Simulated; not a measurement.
**H_i (bond centre, by O) in HfO2 (P2_1/c), charge −1**

One charge state (−1) of a hydrogen interstitial in HfO2 (P2_1/c), run in a cell of 96 host atoms with 1 H put in.

Main program and level: unnamed code; plane-wave PAW DFT, r2SCAN; relaxation and single points of a defect supercell at fixed charge in a uniform background.

**1. Starting point**

The cell holds 97 atoms: 32 Hf, 64 O and 1 H. Cell: a = 10.229 Å, b = 10.363 Å, c = 10.593 Å, α = 90.0°, β = 99.5°, γ = 90.0°. It derives from HfO2 (space group P2_1/c). Nearest the centre at fractional (0.586, 0.657, 0.389): H97 at 0.00 Å, Hf73 at 1.02 Å, O84 at 1.02 Å, O91 at 2.17 Å, O35 at 2.24 Å, O81 at 2.27 Å, O78 at 2.57 Å, Hf88 at 2.66 Å. The cell carries charge −1.

Known beforehand: the electronic dielectric constant, principal values (4.69, 5.07, 5.10), and the static one, principal values (14.94, 18.84, 20.97), from a response run on this crystal (DFPT, PBEsol) at that run's own cell.

The cell's shortest repeat is 10.2 Å.

**2. Relaxation, r2SCAN**

Each atom starts 0.05 Å or so off its site in a random direction. Forces are taken at one point at (¼, ¼, ¼). The cell holds 1 electron more than the neutral one, with a uniform background that keeps it neutral on the whole.

qm1.relax/input.yaml

```yaml
crystal:
  lattice:
    - [5.1147261, 0.0, 0.00439019]
    - [0.0, 5.18131446, 0.0]
    - [-0.87521973, 0.0, 5.22383692]
  atoms:
    - { symbol: Hf, position: [0.27617736, 0.45817268, 0.70826145] }
    - { symbol: Hf, position: [0.72382264, 0.95817268, 0.79173855] }
    - { symbol: Hf, position: [0.72382264, 0.54182732, 0.29173855] }
    - { symbol: Hf, position: [0.27617736, 0.04182732, 0.20826145] }
    - { symbol: O, position: [0.44799702, 0.74237159, 0.97842199] }
    - { symbol: O, position: [0.55200298, 0.24237159, 0.52157801] }
    - { symbol: O, position: [0.55200298, 0.25762841, 0.02157801] }
    - { symbol: O, position: [0.44799702, 0.75762841, 0.47842199] }
    - { symbol: O, position: [0.06994267, 0.3334755, 0.34426316] }
    - { symbol: O, position: [0.93005733, 0.8334755, 0.15573684] }
    - { symbol: O, position: [0.93005733, 0.6665245, 0.65573684] }
    - { symbol: O, position: [0.06994267, 0.1665245, 0.84426316] }
  supercell: [2, 2, 2]
  defects:
    - { interstitial: { symbol: H, position: [0.586124, 0.656826, 0.38854] } }
total_charge: -1
basis:
  ecutwfc: 500
  xc_grid: 2
hamiltonian:
  xc: r2scan
  pseudopotentials: { kind: paw, paw: { folder: soft_1 } }
kpoints:
  mp_grid: { grid: [1, 1, 1], shift: [0.25, 0.25, 0.25] }
scf:
  occupations: { method: fixed }
  max_iter: 100
output:
  forces: true
  charged_corrections:
    epsilon: [[5.04, 0.0, 0.14], [0.0, 5.07, 0.0], [0.14, 0.0, 4.75]]
    static_epsilon: [[20.65, 0.0, 1.35], [0.0, 18.84, 0.0], [1.35, 0.0, 15.26]]
relax:
  f_tol: 0.02
  max_steps: 80
  random_displacement: { amplitude: 0.05, seed: 6818 }
checkpoint:
  write: "../qm1.relax.run"
  compress: false
  write_wavefunctions: true
  write_every: 100000
```

Run with:

```
$ dft run input.yaml --threads 6 --pin off --max-ram 37683MiB --backend cuda --events-out ev --progress --plain --runs-dir out
```

Numbers of over 12 decimals in the logs are rounded to 6 here.

What it wrote:

```text
[... repeated set-up lines and file paths are left out, and long positions are rounded to six places ...]
Engine: dft, x86_64-unknown-linux-gnu
Pseudopotentials: kind: paw
Pseudopotential: Hf, paw, valence charge 26, recommended cutoff 500 eV (meta_gga), soft_1/Hf.paw
Pseudopotential: O, paw, valence charge 6, recommended cutoff 500 eV (meta_gga), soft_1/O.paw
Pseudopotential: H, paw, valence charge 1, recommended cutoff 500 eV (meta_gga), soft_1/H.paw
Functional definition: r2SCAN
  parameter k0 = 0.174
  parameter k1 = 0.065
  parameter a1 = 4.9479
  exchange = r2scan_x(k0 = k0, k1 = k1, a1 = a1)
  correlation = r2scan_c
device memory: the entry about to start is reckoned to put 7.4 GiB on a device that reports 55.6 GiB free
GPU FFT provider: cuFFT
GPU libraries: cuBLAS 13.8.2, cuFFT 12.4.0, cuSOLVER 12.3.4
Crystal: 97 atoms, lattice volume = 1107.655 Å³
Basis set: ecut = 500 eV, 28081 PW (Γ), exchange–correlation on 150×160×160 points (8 copies of the dense FFT grid, shifted against one another)
Bands: 731, of which v1, the nominal top of the filled ones, is band 609 counted from 1 (608 counted from 0)
Symmetry: 1 space group operations
k-points: 1
Non-local potential: Hf, projectors of the file, l = 0: 3, l = 1: 2, l = 2: 2, l = 3: 3
Non-local potential: O, projectors of the file, l = 0: 2, l = 1: 2, l = 2: 1
Non-local potential: H, projectors of the file, l = 0: 2, l = 1: 1
PAW form: soft (Blöchl's): semilocal exchange-correlation on the pseudo side does not see the compensation charge
PAW frozen core: Hf, regenerated for the run's functional (the file was generated under x = pbe(κ = 0.804, μ = 0.219515), c = pbe(β = 0.066725))
PAW frozen core: O, regenerated for the run's functional (the file was generated under x = pbe(κ = 0.804, μ = 0.219515), c = pbe(β = 0.066725))
PAW one-centre angular grid: Hf, 974 points (default); XC on 224 Gauss nodes
PAW one-centre angular grid: O, 302 points (default); XC on 160 Gauss nodes
PAW one-centre angular grid: H, 302 points (default); XC on 160 Gauss nodes
Initial density: superposition of atomic densities (chi_scale 0.1, normalization cell, long waves kept (reshape's long-wave potential 0.10 eV rms))
Initial wavefunctions: pseudopotential atomic-orbital guess
GPU buffer pool allocated for 480000 grid points (all kernels)
GPU transforms: local potential: pruned to the plane-wave sphere, on 75×75×80; band sums: pruned to the plane-wave sphere, on 75×80×80
Functional: x = r2scan, c = r2scan; τ floored in thin density (d = 2e-4 eV/Å³)
SCF iter   1: F=—  HF=-540059.002573 eV  |F-HF|=—  |Δ(HF+E_count)|=         —  Δρ=9.01e-2  dr2=7.65e1  dr2_τ=6.08e0  ethr=3.10e-3  ⟨swp⟩=5.0  Hψ=2562  notcnv=0  defer=118
preconditioner: auto → Resta (q_TF=auto, 2.772 Å⁻¹)  ε∞=4.6  [insulator: Δε(μ)=0.118 eV  Ē_g=19.943 eV  n_scr=414 (ndim 8)  ℏωp=37.9 eV  f_vac=0.008  ε∞_Penn≈4.6]
SCF iter   2: F=—  HF=-540051.971733 eV  |F-HF|=—  |Δ(HF+E_count)|=    7.03e0  Δρ=4.49e-2  dr2=2.22e1  dr2_τ=2.15e0  ethr=3.10e-3  ⟨swp⟩=3.0  Hψ=1632  notcnv=0  defer=118
SCF iter   3: F=—  HF=-540050.611428 eV  |F-HF|=—  |Δ(HF+E_count)|=    1.36e0  Δρ=2.74e-2  dr2=9.82e0  dr2_τ=7.69e-1  ethr=1.82e-3  ⟨swp⟩=3.0  Hψ=1812  notcnv=0  defer=118
SCF iter   4: F=—  HF=-540050.354124 eV  |F-HF|=—  |Δ(HF+E_count)|=   2.57e-1  Δρ=1.18e-2  dr2=3.01e0  dr2_τ=2.76e-1  ethr=8.06e-4  ⟨swp⟩=4.0  Hψ=2018  notcnv=0  defer=120
SCF iter   5: F=—  HF=-540049.858300 eV  |F-HF|=—  |Δ(HF+E_count)|=   4.96e-1  Δρ=6.00e-3  dr2=4.49e-1  dr2_τ=2.72e-2  ethr=2.47e-4  ⟨swp⟩=4.0  Hψ=2049  notcnv=0  defer=120
SCF iter   6: F=—  HF=-540049.943775 eV  |F-HF|=—  |Δ(HF+E_count)|=   8.55e-2  Δρ=2.95e-3  dr2=1.66e-1  dr2_τ=1.55e-2  ethr=3.68e-5  ⟨swp⟩=4.0  Hψ=1229  notcnv=0  defer=120
SCF iter   7: F=—  HF=-540049.903618 eV  |F-HF|=—  |Δ(HF+E_count)|=   4.02e-2  Δρ=9.26e-4  dr2=1.29e-2  dr2_τ=1.65e-3  ethr=1.36e-5  ⟨swp⟩=4.0  Hψ=1644  notcnv=0  defer=120
SCF iter   8: F=—  HF=-540049.899438 eV  |F-HF|=—  |Δ(HF+E_count)|=   4.18e-3  Δρ=4.56e-4  dr2=3.63e-3  dr2_τ=2.71e-4  ethr=1.06e-6  ⟨swp⟩=3.0  Hψ=1707  notcnv=0  defer=120
SCF iter   9: F=—  HF=-540049.907095 eV  |F-HF|=—  |Δ(HF+E_count)|=   7.66e-3  Δρ=2.43e-4  dr2=1.32e-3  dr2_τ=8.90e-5  ethr=2.98e-7  ⟨swp⟩=3.0  Hψ=1343  notcnv=0  defer=120
SCF iter  10: F=—  HF=-540049.907059 eV  |F-HF|=—  |Δ(HF+E_count)|=   3.60e-5  Δρ=1.06e-4  dr2=1.30e-4  dr2_τ=1.20e-5  ethr=1.09e-7  ⟨swp⟩=2.0  Hψ=1421  notcnv=0  defer=120
SCF iter  11: F=—  HF=-540049.907044 eV  |F-HF|=—  |Δ(HF+E_count)|=   1.43e-5  Δρ=4.06e-5  dr2=2.02e-5  dr2_τ=2.42e-6  ethr=1.07e-8  ⟨swp⟩=3.0  Hψ=1639  notcnv=0  defer=120
SCF iter  12: F=-540049.907042 eV  HF=-540049.907043 eV  |F-HF|=6.43e-7  |Δ(HF+E_count)|=   1.40e-6  Δρ=1.66e-5  dr2=3.11e-6  dr2_τ=4.17e-7  ethr=8.21e-10  ⟨swp⟩=5.0  Hψ=2979  notcnv=0
SCF 1 converged in 12 iterations: F = -540049.907042 eV  dr2 = 3.11e-6
  greatest PAW one-centre occupation: 0.999 electrons in one spin orbital (limit 2), on the Hf atom at site 72 (counted from 0), in its partial waves of l = 3
relax step   1: F+E_penalty+E_count = -540049.90704245 eV  Δ(F+E_penalty+E_count) = +0.000e0 eV  max|allowed force component| = 3.114e1 eV/Å  Δτ_max = 0.0000 Å  (12 SCF iters, dr2 threshold 1.00e-5 eV, accepted)
[... the SCF cycles and remarks between the steps are left out from here to the last step ...]
relax step   2: F+E_penalty+E_count = -540059.71141575 eV  Δ(F+E_penalty+E_count) = -9.804e0 eV  max|allowed force component| = 8.557e0 eV/Å  Δτ_max = 0.1938 Å  (8 SCF iters, dr2 threshold 1.00e-4 eV, accepted)
relax step   3: F+E_penalty+E_count = -540062.19913998 eV  Δ(F+E_penalty+E_count) = -2.488e0 eV  max|allowed force component| = 3.129e0 eV/Å  Δτ_max = 0.1916 Å  (7 SCF iters, dr2 threshold 1.00e-4 eV, accepted)
relax step   4: F+E_penalty+E_count = -540063.09455713 eV  Δ(F+E_penalty+E_count) = -8.954e-1 eV  max|allowed force component| = 2.012e0 eV/Å  Δτ_max = 0.1949 Å  (6 SCF iters, dr2 threshold 1.00e-4 eV, accepted)
relax step   5: F+E_penalty+E_count = -540063.59539503 eV  Δ(F+E_penalty+E_count) = -5.008e-1 eV  max|allowed force component| = 1.572e0 eV/Å  Δτ_max = 0.1951 Å  (5 SCF iters, dr2 threshold 1.00e-4 eV, accepted)
relax step   6: F+E_penalty+E_count = -540063.98473615 eV  Δ(F+E_penalty+E_count) = -3.893e-1 eV  max|allowed force component| = 2.558e0 eV/Å  Δτ_max = 0.1944 Å  (6 SCF iters, dr2 threshold 1.00e-4 eV, accepted)
relax step   7: F+E_penalty+E_count = -540064.37894119 eV  Δ(F+E_penalty+E_count) = -3.942e-1 eV  max|allowed force component| = 2.723e0 eV/Å  Δτ_max = 0.1984 Å  (6 SCF iters, dr2 threshold 1.00e-4 eV, accepted)
[...]
relax step  12: F+E_penalty+E_count = -540064.82563973 eV  Δ(F+E_penalty+E_count) = -4.714e-2 eV  max|allowed force component| = 5.269e-1 eV/Å  Δτ_max = 0.0317 Å  (6 SCF iters, dr2 threshold 1.99e-5 eV, accepted)
relax step  13: F+E_penalty+E_count = -540064.83168000 eV  Δ(F+E_penalty+E_count) = -6.040e-3 eV  max|allowed force component| = 4.167e-1 eV/Å  Δτ_max = 0.0545 Å  (5 SCF iters, dr2 threshold 4.38e-5 eV, accepted)
relax step  14: F+E_penalty+E_count = -540064.82592849 eV  Δ(F+E_penalty+E_count) = +5.752e-3 eV  max|allowed force component| = 2.049e-1 eV/Å  Δτ_max = 0.0966 Å  (5 SCF iters, dr2 threshold 1.00e-4 eV, rejected (line search))
relax step  15: F+E_penalty+E_count = -540064.83682526 eV  Δ(F+E_penalty+E_count) = -5.145e-3 eV  max|allowed force component| = 4.637e-2 eV/Å  Δτ_max = 0.0255 Å  (9 SCF iters, accepted)
relax step  16: F+E_penalty+E_count = -540064.82755550 eV  Δ(F+E_penalty+E_count) = +9.270e-3 eV  max|allowed force component| = 2.347e-1 eV/Å  Δτ_max = 0.0889 Å  (9 SCF iters, rejected (line search))
SCF iter   1: F=—  HF=-540064.815365 eV  |F-HF|=—  |Δ(HF+E_count)|=         —  Δρ=1.59e-3  dr2=1.42e-2  dr2_τ=1.11e-1  ethr=1.23e-5  ⟨swp⟩=6.0  Hψ=2160  notcnv=0  defer=120
SCF iter   2: F=—  HF=-540064.829783 eV  |F-HF|=—  |Δ(HF+E_count)|=   1.44e-2  Δρ=8.25e-4  dr2=2.70e-3  dr2_τ=4.23e-4  ethr=1.17e-6  ⟨swp⟩=2.0  Hψ=1414  notcnv=0  defer=120
SCF iter   3: F=—  HF=-540064.837224 eV  |F-HF|=—  |Δ(HF+E_count)|=   7.44e-3  Δρ=2.67e-4  dr2=8.13e-4  dr2_τ=8.28e-5  ethr=2.21e-7  ⟨swp⟩=3.0  Hψ=1219  notcnv=0  defer=120
SCF iter   4: F=—  HF=-540064.830424 eV  |F-HF|=—  |Δ(HF+E_count)|=   6.80e-3  Δρ=1.04e-4  dr2=1.39e-4  dr2_τ=1.17e-5  ethr=6.68e-8  ⟨swp⟩=3.0  Hψ=1203  notcnv=0  defer=115
SCF iter   5: F=—  HF=-540064.837624 eV  |F-HF|=—  |Δ(HF+E_count)|=   7.20e-3  Δρ=3.32e-5  dr2=1.27e-5  dr2_τ=1.38e-6  ethr=1.14e-8  ⟨swp⟩=3.0  Hψ=1205  notcnv=0  defer=115
SCF iter   6: F=—  HF=-540064.837623 eV  |F-HF|=—  |Δ(HF+E_count)|=   4.42e-7  Δρ=1.35e-5  dr2=2.08e-6  dr2_τ=1.56e-7  ethr=1.04e-9  ⟨swp⟩=3.0  Hψ=1217  notcnv=0  defer=115
SCF iter   7: F=—  HF=-540064.837624 eV  |F-HF|=—  |Δ(HF+E_count)|=   3.03e-7  Δρ=7.25e-6  dr2=5.86e-7  dr2_τ=4.03e-8  ethr=1.71e-10  ⟨swp⟩=2.0  Hψ=1216  notcnv=0  defer=115
SCF iter   8: F=—  HF=-540064.837624 eV  |F-HF|=—  |Δ(HF+E_count)|=   4.44e-8  Δρ=2.96e-6  dr2=1.14e-7  dr2_τ=1.43e-8  ethr=4.81e-11  ⟨swp⟩=2.0  Hψ=1214  notcnv=0  defer=115
SCF iter   9: F=-540064.837624 eV  HF=-540064.837624 eV  |F-HF|=1.98e-9  |Δ(HF+E_count)|=   1.63e-8  Δρ=1.00e-6  dr2=1.09e-8  dr2_τ=8.83e-10  ethr=8.21e-12  ⟨swp⟩=5.0  Hψ=2563  notcnv=0
SCF 17 converged in 9 iterations: F = -540064.837624 eV  dr2 = 1.09e-8
relax step  17: F+E_penalty+E_count = -540064.83762372 eV  Δ(F+E_penalty+E_count) = -7.985e-4 eV  max|allowed force component| = 1.060e-2 eV/Å  Δτ_max = 0.0263 Å  (9 SCF iters, accepted)
NSCF: frozen V_eff on 1 k-points
the band table was solved once a step of the walk had ended and its energy, with any forces and stress, was formed, with the checks that follow a solve (2988 applications of the Hamiltonian). They found nothing against the state; [...]
iter 1 solved again at ethr=1.00e-12 eV; its pass at ethr=3.10e-3 eV (dr2=1.10e-8 eV) is discarded
SCF iter   1: F=—  HF=-540064.837624 eV  |F-HF|=—  |Δ(HF+E_count)|=         —  Δρ=1.00e-6  dr2=1.09e-8  dr2_τ=8.84e-10  ethr=1.00e-12  ⟨swp⟩=2.0  Hψ=2638  notcnv=0
SCF iter   2: F=-540064.837624 eV  HF=-540064.837624 eV  |F-HF|=1.05e-9  |Δ(HF+E_count)|=   3.26e-9  Δρ=6.55e-7  dr2=4.73e-9  dr2_τ=1.96e-10  ethr=1.00e-12  ⟨swp⟩=3.0  Hψ=1953  notcnv=0
SCF 18 converged in 2 iterations: F = -540064.837624 eV  dr2 = 4.73e-9
NSCF: frozen V_eff on 1 k-points
the band table was solved once a step of the walk had ended and its energy, with any forces and stress, was formed, with the checks that follow a solve (2269 applications of the Hamiltonian). They found nothing against the state; [...]
SCF converged after 2 iterations
Free energy (F): -540064.837624 eV
Harris-Foulkes:  -540064.837624 eV  (|F-HF|=1.05e-9)
Internal energy: -540064.837624 eV  (E = F + TS)
E sigma→0 (E₀):  -540064.837624 eV
Fermi energy:    17.299825 eV
--- Per-component energies (eV) ---
  E_band       = -2170.617923
  E_kinetic    = 23913.605571
  E_local      = -236642.726317  (includes V_loc(G=0)·N_el)
  E_nonlocal   = 5274.237448
  E_hartree    = 112540.232753
  E_xc         = -12653.226250
  E_vxc        = -15577.268093  (∫ρ·V_xc dr)
  E_paw        = -257710.067000  (= ΣΔE_a)
  E_vpaw       = -5080.922828  (= ΣTr[D̂ρ^β])
  E_aug_tail   = 0.020220  (compensation charges beyond the density's cutoff)
  E_vtau       = 861.969201  (kinetic-family band-sum trace: ∫τ·v_τ [+ j·A + Jᵃ·Aᵃ] dr)
  E_ewald      = -174795.159548
  E_core_change = 8.245500  (= ΣΔE_core)
  E_smearing   = -0.000000  (= −TS)
  E_closure    = 0.000000  (closes the sum)
  E_deformation_potential = -22.217562  (in the stress; not in F)
  Σ components = -540064.837624   (vs F -540064.837624, Δ=0.00e0)
--- Forces (eV/Å), atoms counted from 1 ---
  atom   1  Hf     0.00815948     0.00957175    -0.00178713
  atom   2  Hf    -0.00580441     0.00936718     0.00628041
  [... 32 atoms left out ...]
  atom  35  O      0.00313163     0.00390878     0.00161848
  [... 37 atoms left out ...]
  atom  73  Hf    -0.00177474    -0.00413998     0.00392599
  [... 3 atoms left out ...]
  atom  77  O      0.00669803    -0.00383875    -0.00058492
  atom  78  O     -0.00388885     0.00699924    -0.00362255
  [... 2 atoms left out ...]
  atom  81  O      0.00267856     0.00020958     0.00090301
  [... 2 atoms left out ...]
  atom  84  O      0.00532019    -0.01059927    -0.00426977
  [... 3 atoms left out ...]
  atom  88  Hf     0.00145449     0.00001269     0.00102211
  [... 2 atoms left out ...]
  atom  91  O      0.00450030     0.00581930    -0.00348120
  [... 5 atoms left out ...]
  atom  97  H     -0.00587183     0.00447499     0.00136999
  max |Σ_I F_I| component: 2.21e-3 eV/Å
--- Charged-cell corrections in eV (Makov–Payne, q = -1.000 e, ε = [[20.650, 0.000, 1.350], [0.000, 18.840, 0.000], [1.350, 0.000, 15.260]]) ---
  F (periodic)     = -540064.837624  (uncorrected; the corrections below are reported, never added to it)
  E_corr1          = +0.108513  (monopole, q²α_M/2ε̄L, of the cell on which ε is isotropic)
  F Makov-Payne    = -540064.729110  (F + E_corr1; no measured alignment; for a localised charge, not one spread in a band: unchecked)
  no potential alignment in this run, which stands beside a crystal: run the host's input off dft write-host-input, and read the two finished runs by dft place-levels (neither reads a slab, a wire or a sheet, whose cell leaves a vacuum)
--- Band table (eV) ---
  k-point 0: bands = ["-49.4394", "-49.3508", "-49.3447", "-49.3438", [... 723 left out ...] "21.8660", "21.8908", "21.9178", "22.0475"]
--- Relaxed structure (17 steps of the walk, 15 accepted, 0 SCFs on fresh bases) ---
  F+E_penalty+E_count = -540064.83762372 eV   max|allowed force component| = 1.060e-2 eV/Å
  atoms:
    - { symbol: Hf, position: [0.138750, 0.226334, 0.353409] }
    - { symbol: Hf, position: [0.350632, 0.469205, 0.394698] }
    [... 32 atoms left out ...]
    - { symbol: O, position: [0.468694, 0.829374, 0.331753] }
    [... 37 atoms left out ...]
    - { symbol: Hf, position: [0.651217, 0.735693, 0.347893] }
    [... 3 atoms left out ...]
    - { symbol: O, position: [0.723307, 0.874749, 0.489570] }
    - { symbol: O, position: [0.785061, 0.620872, 0.257809] }
    [... 2 atoms left out ...]
    - { symbol: O, position: [0.540721, 0.668251, 0.172550] }
    [... 2 atoms left out ...]
    - { symbol: O, position: [0.523498, 0.595944, 0.424192] }
    [... 3 atoms left out ...]
    - { symbol: Hf, position: [0.640892, 0.518446, 0.609648] }
    [... 2 atoms left out ...]
    - { symbol: O, position: [0.768937, 0.629284, 0.509830] }
    [... 5 atoms left out ...]
    - { symbol: H, position: [0.467974, 0.667838, 0.442544] }
```

The job ended after 48 s (1 × NVIDIA H100 80GB HBM3 with 6 threads of AMD EPYC 7R13 (Zen 3), shared host; peak memory 2.8 GiB; 73 s of CPU time).

Relaxation path:

```tsv
step	energy less that of the first step (eV)	largest force component (eV/Å)
1	0.0000	31.1354
2	-9.8044	8.5571
3	-12.2921	3.1285
4	-13.1875	2.0124
5	-13.6884	1.5724
6	-14.0777	2.5575
7	-14.4719	2.7230
8	-14.7491	0.8978
9	-14.8187	0.6272
10	-14.8621	0.8940
11	-14.8715	0.3551
12	-14.9186	0.5269
13	-14.9246	0.4167
14	-14.9189	0.2049
15	-14.9298	0.0464
16	-14.9205	0.2347
17	-14.9306	0.0106
```

Relaxation steps 14, 16 were tried and not accepted.

The atoms that moved most (Å, from the sites as typed, ahead of the random displacement, the mean shift of all atoms taken out):

```tsv
atom	dx	dy	dz	length
H97	-1.306	0.110	0.557	1.424
O84	-0.124	0.128	0.015	0.178
Hf73	0.143	0.065	-0.071	0.172
Hf2	-0.116	-0.106	-0.018	0.158
O78	0.095	-0.007	-0.037	0.102
O5	-0.076	-0.016	0.018	0.080
O53	-0.062	0.042	0.001	0.075
O91	-0.073	0.001	-0.016	0.075
```

The largest force component ends at 0.0106 eV/Å, within the tolerance of 0.02 eV/Å. The energy fell by 14.93 eV, counted from the randomly displaced start.

Neighbours of H97 at the end:

```tsv
atom	distance (Å)
O84	0.976
O35	2.045
O43	2.206
Hf73	2.373
Hf2	2.395
O93	2.406
O30	2.536
Hf88	2.762
Hf39	2.806
```

[end of part 1 of 2]

[Logs are printed without paths, hosts, clocks, repeated set-up lines and the standing remarks that a program may print on its own settings, such as how far it seeks lower states.]

[Hosts, paths, dates, database ids (printed as entryN), source tags and the programs' standing remarks are cut or masked in the printed files.]

[A defect's name tells the site on which it was built; relaxed atoms can leave that site.]

[For some hosts the program warned that the k-mesh of the response run may be too coarse for force constants and the static dielectric constant; such warnings are not shown here.]
